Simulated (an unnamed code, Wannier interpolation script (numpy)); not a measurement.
# TiRh: cost and accuracy of the Hall conductivities, part 2 of 2

Aim: repeat the whole chain for TiRh with tighter settings, and see what each step buys.

unnamed code; PBE, plane waves, spinors with spin–orbit coupling; Wannier interpolation.

So far, spin Hall conductivity: step 4 (Berry-phase sums) 345; step 7 (interpolation on dense meshes) 396.

### 8. SCF on spinors, the unnamed code

Level of this step: PBE plane-wave DFT on spinors with spin-orbit coupling, PAW potentials (unnamed code).

The chain is run anew with the self-consistent mesh, the Wannier mesh and the top of the frozen window raised together, so their effects aren't told apart.

The input, input.yaml:

```yaml
crystal:
  lattice:
    - [3.115202, 0.0, 0.0]
    - [0.0, 3.115202, 0.0]
    - [0.0, 0.0, 3.115202]
  atoms:
    - { symbol: Ti, position: [0.5, 0.5, 0.5] }
    - { symbol: Rh, position: [0.0, 0.0, 0.0] }
kpoints:
  mp_grid: { grid: [9, 9, 9] }
  band_path:
    path:
      - [0.0, 0.0, 0.0]
      - [0.0, 0.5, 0.0]
      - [0.5, 0.5, 0.0]
      - [0.0, 0.0, 0.0]
      - [0.5, 0.5, 0.5]
      - [0.0, 0.5, 0.0]
    npoints: 15
scf:
  occupations: { method: fermi_dirac, width: 0.05 }
  n_extra_bands: 25
  max_iter: 120
hamiltonian:
  xc: pbe
magnetization:
  noncollinear: true
  spin_orbit: true
output:
  write_bands: true
  eigenvalues: true
checkpoint:
  write: ck
```

Launch:

```
dft run input.yaml --threads 4 --pin off --max-ram 9216MiB --backend cpu --events-out ev --progress --plain --runs-dir out
```

Numbers of over 12 decimals in the logs are rounded to 6 here.

What it wrote:

```text
[...]
Crystal: 2 atoms, lattice volume = 30.231 Å³
Basis set: ecut = 420 eV, 619 PW (Γ)
Bands: 54, of which v1, the nominal top of the filled ones, is band 29 counted from 1 (28 counted from 0)
Symmetry: 48 space group operations + 48 with time reversal
[...]
k-points: 35 of 729
Projection manifold: j_resolved (fully-relativistic pseudo-atomic orbitals)
[...]
k-point 0: bands = [... 25 lower, 15.9366, 16.1485, 16.1485, 19.1183, 19.1183, 19.1183, 19.1183, 20.7308, ... 21 higher]
  k-point 1: bands = [... 25 lower, 15.9527, 16.1563, 16.1563, 18.9381, 18.9381, 19.1824, 19.1824, 20.3780, ... 21 higher]
  k-point 2: bands = [... 25 lower, 15.9159, 16.2722, 16.2722, 18.4528, 18.4528, 19.3177, 19.3177, 19.6627, ... 21 higher]
  k-point 34: bands = [... 25 lower, 16.4126, 16.4920, 16.4920, 17.7666, 17.7666, 17.7960, 17.7960, 20.6445, ... 21 higher]
[key lines of the parts left out:]
SCF converged after 10 iterations
Magnetization: |M| = 0.0000 μB,  M = (+0.0000, +0.0000, +0.0000) μB
Free energy (F): -8905.883050 eV
Fermi energy:    18.369573 eV
```

Wall time 3.7 s (4 threads of Intel Xeon 6975P-C (Granite Rapids), shared host); peak memory 0.59 GiB; 13 s of CPU time.

Numbers from this step:

| Quantity | Value |
| --- | --- |
| Fermi energy | 18.37 eV |

The run, held to time reversal, converged; its Fermi energy lies at 18.37 eV on this program's zero.

Against the run before, the free energy moves by -2.4 meV an atom.

### 9. Overlaps and projections

The Wannier step is made anew for this run.

Trial orbitals: Ti 4s, Ti 4p, Ti 3d, Rh 5s, Rh 5p and Rh 4d (36 spinor functions). The windows are counted from the Fermi energy of the run before: outer to 40.7 eV above it, frozen to 4.0 eV.

input.yaml, the sections that differ from step 8:

```yaml
kpoints:
  mp_grid: { grid: [9, 9, 9] }
checkpoint:
  read: ck
output:
  wannier:
    kmesh: [6, 6, 6]
    projections:
      - { species: Ti, l: s, shell: 4 }
      - { species: Ti, l: p, shell: 4 }
      - { species: Ti, l: d, shell: 3 }
      - { species: Rh, l: s, shell: 5 }
      - { species: Rh, l: p, shell: 5 }
      - { species: Rh, l: d, shell: 4 }
    seedname: w
    disentanglement: { window: [10.72, 59.06], frozen_window: [10.72, 22.37] }
# crystal, scf, hamiltonian, magnetization: as in step 8
```

What it wrote:

```text
[...]
Crystal: 2 atoms, lattice volume = 30.231 Å³
Basis set: ecut = 420 eV, 619 PW (Γ)
Bands: 54, of which v1, the nominal top of the filled ones, is band 29 counted from 1 (28 counted from 0)
Symmetry: 48 space group operations + 48 with time reversal
[...]
k-points: 35 of 729
Projection manifold: j_resolved (fully-relativistic pseudo-atomic orbitals)
[...]
k-point 0: bands = [... 25 lower, 15.9366, 16.1485, 16.1485, 19.1183, 19.1183, 19.1183, 19.1183, 20.7308, ... 21 higher]
  k-point 1: bands = [... 25 lower, 15.9527, 16.1563, 16.1563, 18.9380, 18.9380, 19.1824, 19.1824, 20.3780, ... 21 higher]
  k-point 2: bands = [... 25 lower, 15.9159, 16.2722, 16.2722, 18.4527, 18.4527, 19.3177, 19.3177, 19.6626, ... 21 higher]
  k-point 34: bands = [... 25 lower, 16.4126, 16.4920, 16.4920, 17.7666, 17.7666, 17.7960, 17.7960, 20.6444, ... 21 higher]
[key lines of the parts left out:]
SCF converged after 3 iterations
Magnetization: |M| = 0.0000 μB,  M = (+0.0000, +0.0000, +0.0000) μB
Free energy (F): -8905.883050 eV
Fermi energy:    18.369567 eV
```

Wall time 16 s (4 threads); peak memory 1.5 GiB.

The run warns that some states missed the solver's threshold; the test on the path below shows whether that reached the model.

The run wrote the overlaps, projections and energies for the next step.

### 10. Sums over the zone

The script again builds its own model from the overlaps and sums it.

The input, berry.in:

```
seed = w
model = projections
fermi_energy = 18.36957
temperature = 300
threads = 4
electrons = 13
meshes = 24 24 24  54 54 54  78 78 78
reduce_mesh = true
outer_window = 10.72 58.71
frozen_window = 10.72 22.37
subspace_iterations = 15
spread_steps = 150
start = atomic
l_leaves_out = 2 5  # p shells of the metals
broadening = 0.05
bands_file = bands.tsv
path = 0 0 0  0 0.5 0  0.5 0.5 0  0 0 0  0.5 0.5 0.5  0 0.5 0
check_window = 1.5
```

Launch:

```
python berry.py berry.in
```

What it wrote:

```text
Wannier interpolation of Berry-phase quantities

 bands 88, functions 36, k-points 216 (6 6 6), neighbours 6
 states in the outer window: 64 to 70; frozen: 20 to 24
 subspace: Omega_I = 29.1778 A^2 after 15 iterations; least singular value of the projections 4.46e-02; spread descent 48 steps; share on the trial orbitals 0.9900
 total spread 47.4459 A^2
   n      centre (A)                     spread (A^2)
   1    1.5576    1.5576    1.5576     1.5916
   2    1.5576    1.5576    1.5576     1.5916
   3    1.5576    1.5576    1.5576     2.1396
   4    1.5576    1.5576    1.5576     2.1396
   5    1.5576    1.5576    1.5576     2.1397
   6    1.5576    1.5576    1.5576     2.1397
[...]
sums are averaged over 96 operations of the point group (48 with time reversal)
 Fermi level of the model for 13 electrons at 300 K: 18.3651 eV (-4 meV from the typed one)

 bands on the path within 1.5 eV of the Fermi level: miss against the run's own, r.m.s. 1.3 meV, largest 8 meV (1036 levels)
 model ready after 21 s

 anomalous Hall conductivity at the Fermi level (S/cm)
   mesh            T = 0: yz          zx          xy    |  T: yz          zx          xy       seconds   points summed
   24   24   24          0.0         0.0         0.0  |         0.0         0.0         0.0       9.1     13824
   54   54   54          0.0         0.0         0.0  |         0.0         0.0         0.0       5.0      7560
   78   78   78          0.0         0.0         0.0  |         0.0         0.0         0.0      11.8     18144
 mesh 24 24 24: spin Hall z:xy x:yz y:zx     386.6     386.6     386.6; orbital    1959.3    1959.3    1959.3; Nernst   0.000   0.000   0.000
 mesh 54 54 54: spin Hall z:xy x:yz y:zx     387.3     387.3     387.3; orbital    1948.5    1948.5    1948.5; Nernst   0.000   0.000   0.000
 mesh 78 78 78: spin Hall z:xy x:yz y:zx     386.9     386.9     386.9; orbital    1949.0    1949.0    1949.0; Nernst   0.000   0.000   0.000
 largest part removed by the averaging on the shifted mesh 24 24 24 (noise of model and mesh): ahc 0, shc 61, ohc 65

 at the Fermi level, T = 300 K: states below 13.000, density of states 2.874 /eV a cell
[...]
plasma energies xx yy zz (eV):    5.837    5.837    5.837
[...]
spin Hall conductivity ((hbar/e) S/cm); rows current, columns field
   x         0.0        0.0        0.0
             0.0        0.0      386.9
             0.0     -386.9        0.0
   y         0.0        0.0     -386.9
             0.0        0.0        0.0
           386.9        0.0        0.0
   z         0.0      386.9        0.0
          -386.9        0.0        0.0
             0.0        0.0        0.0
 orbital (atom-centred) Hall conductivity ((hbar/e) S/cm); rows current, columns field
   x         0.0        0.0        0.0
             0.0        0.0     1949.0
             0.0    -1949.0        0.0
   y         0.0        0.0    -1949.0
             0.0        0.0        0.0
          1949.0        0.0        0.0
   z         0.0     1949.0        0.0
         -1949.0        0.0        0.0
             0.0        0.0        0.0
[...]
done after 46 s
```

The job ended after 47 s (4 threads; peak memory 0.79 GiB).

The model follows the run's bands within 1.5 eV of the Fermi energy to 1.3 meV r.m.s. and 8.0 meV at worst, inside the 50 and 400 meV that were set as limits.

On the meshes from coarse to fine the spin Hall component z:xy at 300 K reads 387, 387 and 387 (hbar/e) S/cm. The last step changes it by under 1 %, so at the Fermi energy the sum has settled for this model.

### 11. The runs together

| run | spin Hall conductivity ((hbar/e) S/cm) | miss along the path near the Fermi energy, r.m.s. (eV) | core-minutes |
| --- | --- | --- | --- |
| 420 eV, SCF 6×6×6, Wannier 4×4×4 | 345 | 0.0133 | 2.8 |
| 420 eV, SCF 7×7×7, Wannier 5×5×5 | 396 | 0.0209 | 3.7 |
| 420 eV, SCF 9×9×9, Wannier 6×6×6 | 387 | 0.00132 | 4.5 |

The runs together, line z:xy. Table of spin Hall conductivity, z:xy by shift of the Fermi energy, zero at the neutral filling; values in (hbar/e) S/cm:

| shift of the Fermi energy (eV) | 420 eV, SCF 6×6×6, Wannier 4×4×4 | 420 eV, SCF 7×7×7, Wannier 5×5×5 | 420 eV, SCF 9×9×9, Wannier 6×6×6 |
| --- | --- | --- | --- |
| -1.50 | 35.9 | 40.5 | 39 |
| -1.40 | 32.2 | 39.1 | 35.7 |
| -1.30 | 27.8 | 36.9 | 32.5 |
| -1.20 | 27.2 | 38.1 | 32.8 |
| -1.10 | 30.4 | 43.8 | 36.7 |
| -1.00 | 38.7 | 56.1 | 46.4 |
| -0.90 | 59.3 | 74.3 | 71.5 |
| -0.80 | 80.3 | 60.2 | 88.6 |
| -0.65 | -0.3 | -0.9 | 6.2 |
| -0.55 | -23.2 | -13.8 | -14.5 |
| -0.45 | -22.7 | -3 | -12 |
| -0.35 | 34.1 | 78.1 | 47.1 |
| -0.25 | 296 | 447 | 381 |
| -0.15 | 413 | 478 | 471 |
| -0.05 | 394 | 447 | 439 |
| 0.00 | 345 | 396 | 387 |
| 0.05 | 306 | 354 | 344 |
| 0.15 | 289 | 313 | 306 |
| 0.25 | 352 | 351 | 350 |
| 0.35 | 234 | 292 | 258 |
| 0.45 | 70 | 128 | 94.4 |
| 0.55 | 41 | 75.9 | 65.7 |
| 0.65 | 191 | 237 | 249 |
| 0.80 | 317 | 320 | 340 |
| 0.90 | 285 | 225 | 253 |
| 1.00 | 74.3 | 229 | 181 |
| 1.10 | -90.5 | -8.2 | -49 |
| 1.20 | -70.8 | -67.8 | -33.5 |
| 1.30 | -57.5 | -45.1 | -33.6 |
| 1.40 | -64.9 | -66.8 | -60.5 |
| 1.50 | -59 | -61.8 | -56.7 |

### 12. Results

```
spin Hall conductivity z:xy, 420 eV, SCF 6×6×6, Wannier 4×4×4 : 345 (hbar/e) S/cm
spin Hall conductivity z:xy, 420 eV, SCF 7×7×7, Wannier 5×5×5 : 396 (hbar/e) S/cm
spin Hall conductivity z:xy, 420 eV, SCF 9×9×9, Wannier 6×6×6 : 387 (hbar/e) S/cm
```

From the first to the last of the runs compared the spin Hall conductivity goes from 345 to 387 (hbar/e) S/cm, at 1.6 times the cost; the last two runs agree within 3 %. The key l_leaves_out is set in some of the runs alone, so the orbital Hall values in their logs rest on different operators. Some of the Wannier steps also ran the program's own minimisation, which adds to their cost and isn't used in the sums. Only the intrinsic part is computed; wherever there are carriers, scattering adds side-jump and skew parts of either sign. The cell comes from a database of computed structures and need not be a phase that has been made.

[Logs and program files are shortened in this print: banners, set-up blocks, solver, clock and traceback lines can be left out without a mark of their own.]

[Logs are printed without paths, hosts, clocks, repeated set-up lines and the standing remarks that a program may print on its own settings, such as how far it seeks lower states.]

[Hosts, paths, dates, database ids (printed as entryN), source tags and the programs' standing remarks are cut or masked in the printed files.]

[Where a cell is said to come from a database of computed structures, the database is the Materials Project.]

[Lattice constants of own cells that a recipe calls measured were typed without a cited source.]
